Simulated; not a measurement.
# Al2O3 (R-3c): V_Al, q = −3, part 2 of 2

One charge state (−3) of a vacancy in Al2O3 (R-3c), run in a cell of 80 host atoms with 1 Al taken out.

Plane-wave PAW DFT, PBEsol and r2SCAN; relaxation and single points of a defect supercell at fixed charge in a uniform background.

So far: The starting structure; Relaxation, PBEsol.

## Step 3: Single point

Level of this step: plane-wave PAW DFT, PBEsol; single point of a charged defect supercell on the structure relaxed with PBEsol.

The relaxed structure is kept and the sampling changed to a 2×2×2 shifted mesh. This run also reports how far each state near the gap is spread.

The sampling is now a 2×2×2 shifted mesh.

Contents of qm3.point/input.yaml:

```yaml
crystal:
  checkpoint: "../qm3.relax.run"
  host: checkpoint
total_charge: -3
basis:
  ecutwfc: 420
  xc_grid: 2
hamiltonian:
  xc: pbesol
kpoints:
  mp_grid: { grid: [2, 2, 2], shift: [0.5, 0.5, 0.5] }
scf:
  occupations: { method: fermi_dirac, width: 0.01 }
  max_iter: 60
output:
  forces: true
  eigenvalues: true
  charged_corrections:
    epsilon: [3.3, 3.3, 3.26]
    static_epsilon: [9.72, 9.72, 11.81]
    defect_position: [0.426048, 0.426048, 0.426048]
  eigenstates: { localisation: true }
  populations: true
  band_densities: [{ bands: [v1, v1] }, { bands: [c1, c1] }]
  write_density: true
  write_potential: true
  volumetric_format: npy
checkpoint:
  read: "../qm3.relax.run"
  write: "../qm3.point.run"
  compress: false
  write_wavefunctions: false
  write_every: 100000
```

Launch:

```bash
dft run input.yaml --threads 8 --pin off --max-ram 22609MiB --backend cpu --events-out ev --progress --plain --runs-dir out
```

Numbers of over 12 decimals in the logs are rounded to 6 here.

The program printed:

```text
[...]
Warning: at least one further symmetry operation maps every atom of the structure, as the run holds it, onto an atom to within 2.47e-5 (fractional), and is not used: no operation is sought that the atoms, as the run holds them, miss by more than 2.00e-5, [...]
crystal.checkpoint: the structure is that of <dir>, a `relax` run, at its step 5: its result, under pbesol at a charge of -3 e; 79 atoms read, 0 with a starting moment; crystal.structure_sha256 for this input is
[...]
Crystal: 79 atoms, lattice volume = 684.980 Å³
Basis set: ecut = 420 eV, 13367 PW (Γ), exchange–correlation on 144×144×144 points (8 copies of the dense FFT grid, shifted against one another)
Bands: 271, of which v1, the nominal top of the filled ones, is band 192 counted from 1 (191 counted from 0)
Symmetry: 1 space group operations
[...]
k-points: 4 of 8 (time reversal used)
[...]
iter 1 solved again at ethr=2.01e-7 eV; its pass at ethr=3.10e-3 eV (dr2=7.71e-4 eV) is discarded
[...]
SCF iter   6: F=-43270.578972 eV  HF=-43270.578972 eV  |F-HF|=2.21e-9  |Δ(HF+E_count)|=   6.55e-8  Δρ=1.29e-6  dr2=9.17e-9  ethr=2.60e-11  ⟨swp⟩=7.2  Hψ=6443  notcnv=0
SCF 1 converged in 6 iterations: F = -43270.578972 eV  dr2 = 9.17e-9
[...]
SCF converged after 6 iterations
Free energy (F): -43270.578972 eV
[...]
Internal energy: -43270.578972 eV  (E = F + TS)
E sigma→0 (E₀):  -43270.578972 eV
Fermi energy:    10.859951 eV
[...]
--- Forces (eV/Å), atoms counted from 1 ---
  atom   1  Al     0.00024376    -0.00013129     0.00096623
  atom   2  Al     0.00004987     0.00002175     0.00286555
  [... 14 atoms left out ...]
  atom  17  O     -0.00230199     0.00697066     0.01046737
  [... 1 atom left out ...]
  atom  19  O      0.00043685     0.01092210    -0.01107153
  [... 4 atoms left out ...]
  atom  24  O      0.00702862    -0.00140526     0.01011985
  atom  25  O      0.00843318    -0.00556759    -0.01246661
  [... 6 atoms left out ...]
  atom  32  Al     0.00173099     0.00067449     0.00306361
  [... 13 atoms left out ...]
  atom  46  O     -0.00491692    -0.00594727     0.00992268
  [... 1 atom left out ...]
  atom  48  O     -0.00906597    -0.00515275    -0.01164343
  [... 3 atoms left out ...]
  atom  52  Al    -0.00138694     0.00170514     0.00292452
  [... 9 atoms left out ...]
  atom  62  Al    -0.00049316    -0.00148352     0.00248154
  [... 17 atoms left out ...]
  max |Σ_I F_I| component: 7.22e-6 eV/Å
[...]
F Makov-Payne    = n/a  (the rows are of the electrons' constant alone; dft place-levels tells what screens the charge)
[...]
--- Band table (eV) ---
[...]
[... further k-points left out ...]
--- Löwdin populations: 79 sites ---
  site symbol       q [e]
     0     Al      1.7545
     1     Al      1.7606
  [... 14 atoms left out ...]
    16      O      6.8372
  [... 1 atom left out ...]
    18      O      6.8403
  [... 4 atoms left out ...]
    23      O      6.8372
    24      O      6.8403
  [... 6 atoms left out ...]
    31     Al      1.7418
  [... 13 atoms left out ...]
    45      O      6.8372
  [... 1 atom left out ...]
    47      O      6.8403
  [... 3 atoms left out ...]
    51     Al      1.7419
  [... 9 atoms left out ...]
    61     Al      1.7418
  [... 17 atoms left out ...]
  spilling = 0.008426 (of n_electrons = 384.000000)
--- Band densities, each state counted as filled ---
  window                                       electrons  max residual (eV)  cut levels
  bands: [v1, v1]                               2.000000             1.1e-9           0
  bands: [c1, c1]                               2.000000             1.0e-4           0
```

Run time: 39 s. Hardware: 8 threads of Arm Neoverse V2, shared host; peak memory 3.6 GiB.

In the SCF lines HF is the Harris–Foulkes energy and dr2 the Hartree energy of the density residual, in eV; the loop may stop once dr2 is under the threshold and the program's other checks hold. Hψ counts applications of the Hamiltonian.

Under PBEsol at a 2×2×2 shifted mesh the largest force component on this structure is 0.01 eV/Å.

From eigenstates.tsv, first k-point; energies on the run's zero. The participation number counts the atoms that a state is spread over, of 79; bands count from 0.

```
spin  band  energy (eV)  occupation  participation  largest share on  share
both   186        7.374        2.00           12.6               O19   0.15
both   187        7.672        2.00            8.3               O24   0.22
both   188        7.673        2.00            7.0               O46   0.23
both   189        7.699        2.00           11.5               O17   0.15
both   190        8.060        2.00            6.1               O25   0.23
both   191        8.084        2.00            7.0               O48   0.21
both   192       13.632        0.00           77.2               O35   0.02
both   193       15.107        0.00           76.9               O14   0.02
both   194       16.069        0.00           64.2              Al11   0.02
both   195       16.271        0.00           68.9              Al32   0.03
both   196       16.315        0.00           54.5               O15   0.03
```

Under PBEsol at the first k-point of a 2×2×2 shifted mesh, the highest filled state is spread over 7 of 79 atoms, and the lowest empty one, 5.55 eV above it, is spread over 77 of 79 atoms.

Löwdin populations of the atoms near the centre, and their excess over far atoms of the same element, which can also hold differences between inequivalent host sites (the log counts sites from 0):

```
atom  distance from the centre (Å)  electrons  excess
 O25                          2.00      6.840   0.049
 O19                          2.01      6.840   0.049
 O48                          2.01      6.840   0.049
 O24                          2.12      6.837   0.046
 O46                          2.12      6.837   0.046
 O17                          2.12      6.837   0.046
 Al1                          2.44      1.755  -0.005
Al32                          2.62      1.742  -0.018
```

Smooth density of the highest filled band in the bc plane at fractional x = 0.426, through the centre, with atoms of O and Al within 0.45 Å of it.

Ten steps, logarithmic in the rise over the least value, from '_' (0.00 Å⁻³) to '@' (0.21 Å⁻³), each cell a mean:
```
________________________________________....______________
__________________________________________..______________
__________________________________________________________
__________________________________________________________
________..________________________________________________
________....__________..__________________________________
__________________________________________________________
__________________......__________________________________
__________________..::::::..______________________________
____....__....____..::------..____________________________
____..::::::--..____..::----::..____....__..______________
____..::--::----..____..::::::..____..----....____________
______..::::..::::__________......____..--::..____________
__________..________________..::----::..__..______________
____________________________..==**##**--..________________
____________________________..==##@@@@**::________________
______________________..______::++%%@@##--::..____..______
________________________________::==++**##**==::__....____
____________________________________..**%%%%**==..________
______________________________________--++**++==::________
________________________________________::----::..________
____________________________________________..____________
______________________________________....________________
__________________________________________________________
```
Columns run along b (10.3 Å), rows up along c (10.3 Å). Atoms in or near the plane, at fractional coordinates: O at (0.12, 0.28), O at (0.22, 0.03), Al at (0.43, 0.93), O at (0.12, 0.78), O at (0.21, 0.53), Al at (0.93, 0.42), O at (0.64, 0.26), O at (0.72, 0.03), Al at (0.92, 0.92), O at (0.62, 0.78), O at (0.72, 0.53).

Smooth density of the lowest empty band in the bc plane at fractional x = 0.426, through the centre, with atoms of O and Al within 0.45 Å of it.

Ten steps, logarithmic in the rise over the least value, from '_' (0.02 × 1e-2 Å⁻³) to '@' (2.10 × 1e-2 Å⁻³), each cell a mean:
```
****++==::++####--++++++++**##**++++----##%%++--++++++****
**++======--::--::==++++==++****++======::--::::++++====++
++--::::::==++======++++++++++++--::::==++++====++**++++++
++--**%%##--++****++====++****++--####++==****++++==++****
**==++@@@@##--++**++--::--++**++--##@@@@++++****++----==++
++++--++%%##====++++==::::::++**++==##@@##--****++--::..--
==++++--::--..--++++++--::..--++**++--==--::++****++--....
--==++++==--::--==++++==--::--++****++==----++******==--::
======================------==++++++++====++++++++++++====
==--::..--::::------::::::--======--::----==++++++++++====
++==::--****--..::::::....::--====::--####++--++******++++
**++--..**%%**::..::::......::------..##@@%%====**********
**++==--..++++--__............::----::::**##++--++++++**##
**++==----::::..................::::----::--::--++++====++
++==::::::--==----::::........______..--========++**++++==
==::++##**::======--::....::....__::==----==++++++++++++++
++--++%%@@**--====--::....::::::__--**##++::==++++----==++
====::**%%##----++==--::....------..++%%##==::==++--::..--
==++++----==::--++++==::....--==++==::==++--..==++==--::::
++++**++==----====++==--::::--++++++==--....::--==++======
++**++++====++++++++====----==++++++====----==========++++
****++--------++****++========++++--::::::--==++++======++
****++::**%%**--++******++++++++++----****--==++**++++++++
****++--++@@@@**==************++++==::##@@%%==++**********
```
Columns run along b (10.3 Å), rows up along c (10.3 Å). Atoms in or near the plane, at fractional coordinates: O at (0.12, 0.28), O at (0.22, 0.03), Al at (0.43, 0.93), O at (0.12, 0.78), O at (0.21, 0.53), Al at (0.93, 0.42), O at (0.64, 0.26), O at (0.72, 0.03), Al at (0.92, 0.92), O at (0.62, 0.78), O at (0.72, 0.53).

Electrostatic potential energy in the bc plane at fractional x = 0.426, through the centre, with atoms of O and Al within 0.45 Å of it. With pseudopotentials it is smooth inside the atoms' cores, unlike the true potential.

Ten even steps from '_' (-23 eV) to '@' (16 eV), each cell a mean:
```
##%%@@@@%%++..::**++--++++==**%%@@@@@@##--..==**====++====
++##%%@@@@%%######**==++##**==**%%@@@@%%%%######++==****==
==**##%%%%%%####%%##**==++++==++####%%%%##########++==++++
==**==..--##******####**++==--++**::::++##**++**####++==--
**##++____::**++==++########**####::____==++====**######**
%%%%%%==____++**====**####%%%%%%%%##::__::**++==++**##%%%%
%%%%%%%%##**####******##%%%%%%%%%%%%%%####%%##****####%%%%
%%%%%%%%%%%%%%%%%%%%%%%%%%%%%%%%%%%%%%%%%%%%%%%%##%%%%%%@@
@@%%%%####%%%%@@@@@@@@@@@@@@@@%%%%####%%%%%%%%%%%%%%%%@@@@
@@@@%%##**##%%@@@@@@@@@@@@@@@@@@%%%%##**##%%%%%%%%%%%%@@@@
@@@@@@##::::**%%@@@@@@@@@@@@@@@@@@%%**..::++%%########%%@@
%%@@@@%%--__..**@@@@@@@@@@@@@@@@@@@@%%::____++##======++##
##%%@@@@%%==::++@@@@@@@@@@@@@@@@@@@@@@%%--..==**====++====
++##%%@@@@%%%%%%%%@@@@@@@@@@@@@@@@@@@@%%%%######++==****==
==**##%%%%%%######%%@@@@@@@@@@@@@@@@@@%%%%####%%##++==++++
==**==::==##**++++**%%@@@@@@@@@@@@##++**##++++**####++==--
**##++____::**++====**%%@@@@@@@@@@**____==++====**######**
%%%%%%==____++**++==++##%%@@@@@@@@%%==__..++++==++####%%%%
%%%%%%%%##**##%%##****##%%%%%%%%%%%%%%**++####****##%%%%%%
%%%%%%%%%%%%@@@@%%%%%%%%%%%%%%%%####%%%%%%@@%%%%%%%%%%%%%%
@@%%%%####%%%%@@@@%%%%@@@@@@@@%%%%####%%%%@@@@%%%%%%%%@@@@
@@%%%%######%%%%%%%%%%%%@@@@@@@@%%%%##**##%%%%%%%%%%%%@@@@
@@@@@@%%==..==##%%##**##%%%%@@@@@@%%**..::**%%########%%@@
%%@@@@%%++____--##++====++**%%@@@@@@%%::__..++**======**##
```
Columns run along b (10.3 Å; values clipped at the 3rd and 97th percentile), rows up along c (10.3 Å). Atoms in or near the plane, at fractional coordinates: O at (0.12, 0.28), O at (0.22, 0.03), Al at (0.43, 0.93), O at (0.12, 0.78), O at (0.21, 0.53), Al at (0.93, 0.42), O at (0.64, 0.26), O at (0.72, 0.03), Al at (0.92, 0.92), O at (0.62, 0.78), O at (0.72, 0.53).

## Step 4: Single point, r2SCAN

r2SCAN on the same structure is run to see how far the result rests on the functional, though not on the errors that semilocal functionals share; the sampling changes too, to one point at (¼, ¼, ¼), so differences hold both changes. This run also reports how far each state near the gap is spread.

The sampling is now one point at (¼, ¼, ¼).

Contents of qm3.r2scan/input.yaml:

```yaml
crystal:
  checkpoint: "../qm3.relax.run"
  host: checkpoint
total_charge: -3
basis:
  ecutwfc: 500
  xc_grid: 2
hamiltonian:
  xc: r2scan
kpoints:
  mp_grid: { grid: [1, 1, 1], shift: [0.25, 0.25, 0.25] }
scf:
  occupations: { method: fermi_dirac, width: 0.01 }
  max_iter: 60
output:
  forces: true
  eigenvalues: true
  charged_corrections:
    epsilon: [3.3, 3.3, 3.26]
    static_epsilon: [9.72, 9.72, 11.81]
    defect_position: [0.426048, 0.426048, 0.426048]
  eigenstates: { localisation: true }
  populations: true
checkpoint:
  write: "../qm3.r2scan.run"
  compress: false
  write_wavefunctions: false
  write_every: 100000
```

The program printed:

```text
[...]
Crystal: 79 atoms, lattice volume = 684.980 Å³
Basis set: ecut = 500 eV, 17407 PW (Γ), exchange–correlation on 150×150×150 points (8 copies of the dense FFT grid, shifted against one another)
Bands: 271, of which v1, the nominal top of the filled ones, is band 192 counted from 1 (191 counted from 0)
Symmetry: 1 space group operations
[...]
k-points: 1
[...]
SCF iter   1: F=—  HF=-44144.376749 eV  |F-HF|=—  |Δ(HF+E_count)|=         —  Δρ=1.23e-2  dr2=6.32e-1  dr2_τ=4.55e0  ethr=1.77e-3  ⟨swp⟩=7.0  Hψ=1377  notcnv=0  defer=68
[...]
SCF iter   9: F=-44148.427705 eV  HF=-44148.427705 eV  |F-HF|=1.09e-9  |Δ(HF+E_count)|=   7.88e-8  Δρ=1.61e-6  dr2=1.30e-8  dr2_τ=1.32e-9  ethr=2.60e-11  ⟨swp⟩=23.0  Hψ=1947  notcnv=0
SCF 1 converged in 9 iterations: F = -44148.427705 eV  dr2 = 1.30e-8
[...]
SCF converged after 9 iterations
Free energy (F): -44148.427705 eV
[...]
atom  32  Al     0.07656365     0.05698218     0.01930371
  [... 13 atoms left out ...]
  atom  46  O      0.03958185     0.05821310    -0.04490346
  [... 1 atom left out ...]
  atom  48  O      0.14381909     0.00513207     0.06353270
  [... 3 atoms left out ...]
  atom  52  Al    -0.08750978     0.03829726     0.01906340
  [... 9 atoms left out ...]
  atom  62  Al     0.01087929    -0.09439962     0.01866583
  [... 17 atoms left out ...]
  max |Σ_I F_I| component: 1.49e-3 eV/Å
[...]
--- Band table (eV) ---
[...]
--- Löwdin populations: 79 sites ---
  site symbol       q [e]
     0     Al      1.6644
     1     Al      1.6712
  [... 14 atoms left out ...]
    16      O      6.8916
  [... 1 atom left out ...]
    18      O      6.8953
  [... 4 atoms left out ...]
    23      O      6.8916
    24      O      6.8953
  [... 6 atoms left out ...]
    31     Al      1.6507
  [... 13 atoms left out ...]
    45      O      6.8916
  [... 1 atom left out ...]
    47      O      6.8953
  [... 3 atoms left out ...]
    51     Al      1.6507
  [... 9 atoms left out ...]
    61     Al      1.6507
  [... 17 atoms left out ...]
  spilling = 0.008479 (of n_electrons = 384.000000)
[key lines of the parts left out:]
Fermi energy:    11.078024 eV
```

The job ended after 23 s (8 threads; peak memory 1.8 GiB).

Under r2SCAN at one point at (¼, ¼, ¼) the largest force component on this structure is 0.14 eV/Å, so it isn't at rest in these settings.

Under r2SCAN at one point at (¼, ¼, ¼), the highest filled state is spread over 7 of 79 atoms, and the lowest empty one, 6.51 eV above it, is spread over 77 of 79 atoms.

From the caveats of place-levels on the PBEsol run of this state at a 2×2×2 shifted mesh, each cut to its opening words:

- charge −3: it parts from the run at its places by a charge that spreads by about 2.3 Å along one vector (1.4 Å or more is wide), by its potential at epsilon [3.3, 3.3, [...]

## Step 5: Outcome

- charge: −3
- total moment: none, the run has no spin polarisation
- energy gained in the first finished relaxation of this state as set up: 5.51 eV, from the randomly displaced start
- largest displacement from the ideal sites (PBEsol): 0.21 Å
- atoms nearest to the centre (PBEsol): O 2.00, O 2.01, O 2.01, O 2.12, O 2.12, O 2.12 Å
- highest filled state at the first k-point (PBEsol, 2×2×2 shifted mesh): spread over 7 of 79 atoms
- lowest empty state at the first k-point (PBEsol, 2×2×2 shifted mesh): 5.55 eV above it, spread over 77 of 79 atoms
- highest filled state at the first k-point (r2SCAN, one point at (¼, ¼, ¼)): spread over 7 of 79 atoms
- lowest empty state at the first k-point (r2SCAN, one point at (¼, ¼, ¼)): 6.51 eV above it, spread over 77 of 79 atoms

What this shows: At charge −3 the cell relaxes by 5.51 eV from its start (a figure that depends in part on that start) in its first finished relaxation; after the last one (PBEsol) atoms stand up to 0.21 Å from the ideal sites; at the first k-point (PBEsol, 2×2×2 shifted mesh) the highest filled state is spread over 7 of 79 atoms and the lowest empty one lies 5.55 eV above it. place-levels (PBEsol) holds charge −3 at 0 μB, and puts (−2/−3) at 1.79 eV above the valence top, with a gap of 6.03 eV. The energy fell by 5.505 eV from the randomly displaced start; against the sites as typed, Al1 ends farthest off, by 0.21 Å, once the mean shift is taken out. Against a neutral run at the same places, place-levels reads the difference in charge as wide (2.32 Å where it is widest against the cell, wide from 1.36 Å); the carrier so read can be that of either run. Limits (PBEsol results): PBEsol makes the gap too small and tends to spread out bound carriers.

[Logs are printed without paths, hosts, clocks, repeated set-up lines and the standing remarks that a program may print on its own settings, such as how far it seeks lower states.]

[Hosts, paths, dates, database ids (printed as entryN), source tags and the programs' standing remarks are cut or masked in the printed files.]

[A defect's name tells the site on which it was built; relaxed atoms can leave that site.]

[For some hosts the program warned that the k-mesh of the response run may be too coarse for force constants and the static dielectric constant; such warnings are not shown here.]
